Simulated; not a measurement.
# SrFeO3: parallel and opposed starts, part 2 of 2

A self-consistent run ends on one state, which hangs on the start. Several orders of SrFeO3 are therefore started and their energies compared.

Plane-wave spin-polarised DFT; first run at PBEsol with U = 4.5 eV on Fe d; each input names its own settings.

So far, largest site moment (μB): step 2 (start 1: ferro +) 3.39; step 3 (start 2: antiferro q=(1/2,1/2,1/2) +−) 3.23.

### Step 4. Order 3, typed as antiferro q=(0,1/2,1/2) +−

Level of this step: PBEsol with U = 4.5 eV on Fe d; plane-wave spin-polarised DFT, collinear, default PAW files, self-consistent single point.

The density is converged from the given moments; the state reached depends on that start.

The shells start from the occupation matrices of the lowest run so far, in the hope that the orders share one orbital state.

This order needs a doubled cell of 10 atoms.

This run holds the same structure in another cell (a 7.658 → 3.829 Å, b 5.415 → 7.658 Å, α 60.0 → 45.0°, β 45.0 → 90.0°, γ 45.0 → 90.0°).

The input, input.yaml:

```yaml
crystal:
  lattice:
    - [3.8288137933, 0.0, 0.0]
    - [0.0, 7.6576275866, 0.0]
    - [0.0, 3.8288137933, 3.8288137933]
  atoms:
    - { symbol: Sr, position: [0.0, 0.0, 0.0] }
    - { symbol: Sr, position: [0.0, 0.5, 0.0] }
    - { symbol: Fe, position: [0.5, 0.0, 0.5], spin: 4.0 }
    - { symbol: Fe, position: [0.5, 0.5, 0.5], spin: -4.0 }
    - { symbol: O, position: [0.0, 0.0, 0.5] }
    - { symbol: O, position: [0.0, 0.5, 0.5] }
    - { symbol: O, position: [0.5, 0.75, 0.5] }
    - { symbol: O, position: [0.5, 0.25, 0.5] }
    - { symbol: O, position: [0.5, 0.25, 0.0] }
    - { symbol: O, position: [0.5, 0.75, 0.0] }
magnetization:
  spin_polarized: true
kpoints:
  mp_grid: { grid: [8, 4, 8] }
hamiltonian:
  xc: pbesol
  hubbard:
    occupation_matrices:
      a1_more:
        matrix:
          - [0.8918, 0.0, 0.0, 0.0, 0.0]
          - [0.0, 0.9976, 0.0, 0.0, 0.0]
          - [0.0, 0.0, 0.9976, 0.0, 0.0]
          - [0.0, 0.0, 0.0, 0.8918, 0.0]
          - [0.0, 0.0, 0.0, 0.0, 0.9976]
      a1_less:
        matrix:
          - [0.3467, 0.0, 0.0, 0.0, 0.0]
          - [0.0, 0.1916, 0.0, 0.0, 0.0]
          - [0.0, 0.0, 0.1916, 0.0, 0.0]
          - [0.0, 0.0, 0.0, 0.3467, 0.0]
          - [0.0, 0.0, 0.0, 0.0, 0.1916]
    sites:
      - { site: 2, l: d, u_eff: 4.5, starting_ns: [{ spin: up, occupation_matrix: a1_more }, { spin: down, occupation_matrix: a1_less }] }
      - { site: 3, l: d, u_eff: 4.5, starting_ns: [{ spin: up, occupation_matrix: a1_less }, { spin: down, occupation_matrix: a1_more }] }
    projectors: ortho-atomic
scf:
  occupations: { method: fermi_dirac, width: 0.02 }
  lower_state_search: "off"
checkpoint:
  write: ground.run
  compress: false
  write_wavefunctions: false
  write_every: 100000
```

On the command line:

```sh
$ dft run input.yaml --threads 4 --pin off --max-ram 15360MiB --backend cpu --events-out ev --progress --plain --runs-dir out
```

Numbers of over 12 decimals in the logs are rounded to 6 here.

Output:

```text
[...]
Crystal: 10 atoms, lattice volume = 112.259 Å³
Basis set: ecut = 420 eV, 2137 PW (Γ)
Bands: 58, of which v1, the nominal top of the filled ones, is band 44 counted from 1 (43 counted from 0)
Symmetry: 16 space group operations
[...]
k-points: 45 of 256
[...]
Starting moments: Σ|m| = 8 μB on 2 of 10 sites
[...]
Free energy (F): -19246.536897 eV
[...]
Internal energy: -19246.533875 eV  (E = F + TS)
E sigma→0 (E₀):  -19246.535386 eV
Entropy (-TS):   -0.003023 eV (-0.302 meV/atom)
Fermi energy:    10.501639 eV
[...]
--- Specified on-site occupations, and those of the state reported ---
  electrons in the specified blocks: 12.0892 specified, 12.1702 found
[...]
Occupation matrices written to <dir>
[key lines of the parts left out:]
SCF converged after 17 iterations
Magnetization: 0.0000 μB (44.0000 up, 44.0000 down)
```

It took 9.6 s on 4 threads of Arm Neoverse V1, shared host; peak memory 0.78 GiB.

Site moment by atom:

| atom | site moment (μB) |
| --- | --- |
| Sr1 | 0.00 |
| Sr2 | 0.00 |
| Fe3 | 3.28 |
| Fe4 | -3.28 |
| O5 | 0.04 |
| O6 | -0.04 |
| O7 | 0.00 |
| O8 | 0.00 |
| O9 | 0.00 |
| O10 | 0.00 |

The run ends antiferromagnetic, with moments up to 3.28 μB, 34.1 meV an atom above the first run in free energy.

### Step 5. Order 4, typed as antiferro q=(0,0,1/2) +−

The density is converged from the given moments; the state reached depends on that start.

To compare like with like, the orbital state of the lowest run so far is carried over.

This order needs a doubled cell of 10 atoms.

This run holds the same structure in another cell (b 7.658 → 3.829 Å, c 5.415 → 7.658 Å, α 45.0 → 90.0°).

input.yaml, the sections that differ from step 4:

```yaml
crystal:
  lattice:
    - [3.8288137933, 0.0, 0.0]
    - [0.0, 3.8288137933, 0.0]
    - [0.0, 0.0, 7.6576275866]
  atoms:
    - { symbol: Sr, position: [0.0, 0.0, 0.0] }
    - { symbol: Sr, position: [0.0, 0.0, 0.5] }
    - { symbol: Fe, position: [0.5, 0.5, 0.25], spin: 4.0 }
    - { symbol: Fe, position: [0.5, 0.5, 0.75], spin: -4.0 }
    - { symbol: O, position: [0.0, 0.5, 0.25] }
    - { symbol: O, position: [0.0, 0.5, 0.75] }
    - { symbol: O, position: [0.5, 0.0, 0.25] }
    - { symbol: O, position: [0.5, 0.0, 0.75] }
    - { symbol: O, position: [0.5, 0.5, 0.0] }
    - { symbol: O, position: [0.5, 0.5, 0.5] }
kpoints:
  mp_grid: { grid: [8, 8, 4] }
# magnetization, hamiltonian, scf, checkpoint: as in step 4
```

Output:

```text
[...]
Crystal: 10 atoms, lattice volume = 112.259 Å³
Basis set: ecut = 420 eV, 2153 PW (Γ)
Bands: 58, of which v1, the nominal top of the filled ones, is band 44 counted from 1 (43 counted from 0)
Symmetry: 16 space group operations
[...]
k-points: 45 of 256
[...]
Starting moments: Σ|m| = 8 μB on 2 of 10 sites
[...]
Free energy (F): -19246.718626 eV
[...]
Internal energy: -19246.715545 eV  (E = F + TS)
E sigma→0 (E₀):  -19246.717085 eV
Entropy (-TS):   -0.003081 eV (-0.308 meV/atom)
Fermi energy:    10.612457 eV
[...]
--- Specified on-site occupations, and those of the state reported ---
  electrons in the specified blocks: 12.0892 specified, 12.1350 found
[...]
Occupation matrices written to <dir>
[key lines of the parts left out:]
SCF converged after 16 iterations
Magnetization: 0.0000 μB (44.0000 up, 44.0000 down)
```

Run time: 8.6 s. Hardware: 4 threads; peak memory 0.77 GiB.

The run ends antiferromagnetic, with moments up to 3.33 μB, 15.9 meV an atom above the first run in free energy.

### Step 6. Ranking

Lowest of the starts tried; no proof of the ground state. Ranking, by row:

| typed order | final state | order kept | energy over the lowest (meV an atom) | energy (meV a magnetic atom) | largest moment (μB) | net moment (μB a cell) | atoms |
| --- | --- | --- | --- | --- | --- | --- | --- |
| ferro + | ferromagnetic | yes | 0 | 0 | 3.389 | 4 | 5 |
| antiferro q=(0,0,1/2) +- | antiferromagnetic | yes | 15.94 | 79.72 | 3.327 | 0 | 10 |
| antiferro q=(0,1/2,1/2) +- | antiferromagnetic | yes | 34.12 | 170.6 | 3.283 | 0 | 10 |
| antiferro q=(1/2,1/2,1/2) +- | antiferromagnetic | yes | 65.97 | 329.9 | 3.234 | 0 | 10 |

### Step 7. Check by the couplings

Couplings from a run on the lowest state (constrained moments), the nearest shells, then any above a tenth of the largest J:

| pair | distance (Å) | mean J (meV) | range within the shell (meV) |
| --- | --- | --- | --- |
| Fe–Fe | 3.83 | 20.6 | 0 |
| Fe–Fe | 5.41 | -1.90 | 0 |
| Fe–Fe | 6.63 | 0.0999 | 0 |
| Fe–Fe | 7.66 | 2.86 | 0 |
| Fe–Fe | 8.56 | -0.239 | 0 |
| Fe–Fe | 9.38 | 0.0179 | 0 |

With E = −Σ J e·e over ordered pairs, summed pair by pair out to 10.83 Å, the orders cost (meV a magnetic atom):

| typed order | self-consistent | from the couplings |
| --- | --- | --- |
| ferro + | 0.0 | 0.0 |
| antiferro q=(0,0,1/2) +- | 79.7 | 50.2 |
| antiferro q=(0,1/2,1/2) +- | 170.6 | 127.1 |
| antiferro q=(1/2,1/2,1/2) +- | 329.9 | 236.9 |

### Step 8. What came out

| Property | Result |
| --- | --- |
| lowest state found | ferromagnetic (typed ferro +) |
| largest site moment in that state | 3.39 μB |
| net moment a cell in that state | 4 μB |
| next state | antiferromagnetic, 79.7 meV a magnetic atom higher |

In words: Of the runs that finished, the ferromagnetic state from the start «ferro +» lies lowest, with moments up to 3.39 μB, 80 meV a magnetic atom below the next, an antiferromagnetic state. The moments on Fe change by no more than 5 % between the orders, so they keep their size. The couplings rank the orders as the self-consistent runs do; the largest miss is 92.9 meV, on an order at 330 meV.

**Limits.** Only free energies at a smearing of 0.02 eV are compared; with states at the Fermi level the differences shift at zero width. Only 4 distinct end states were reached, which is no proof of the ground state: further patterns and wavevectors are not in the ranking. Computed site moments are spin alone, inside a sphere; measured ones hold the orbital part as well. The cell is a computed entry of a database, at its computed volume; whether it is the phase that this substance takes at low temperature was not checked, so the results belong to this structure alone.

Calculation against experiment:

```
        quantity  measured  PBEsol with U = 4.5 eV on Fe d
moment (Fe) (μB)      2.96                  3.39 (+14.5 %)
```

Measured values from arxiv:1207.0921 (2012).

How well it matches: The moment is off by +14.5 %. No cell relaxation is part of this session.

[Logs and program files are shortened in this print: banners, set-up blocks, solver, clock and traceback lines can be left out without a mark of their own.]

[Logs are printed without paths, hosts, clocks, repeated set-up lines and the standing remarks that a program may print on its own settings, such as how far it seeks lower states.]

[Hosts, paths, dates, database ids (printed as entryN), source tags and the programs' standing remarks are cut or masked in the printed files.]

[Where a cell is said to come from a database of computed structures, the database is the Materials Project.]
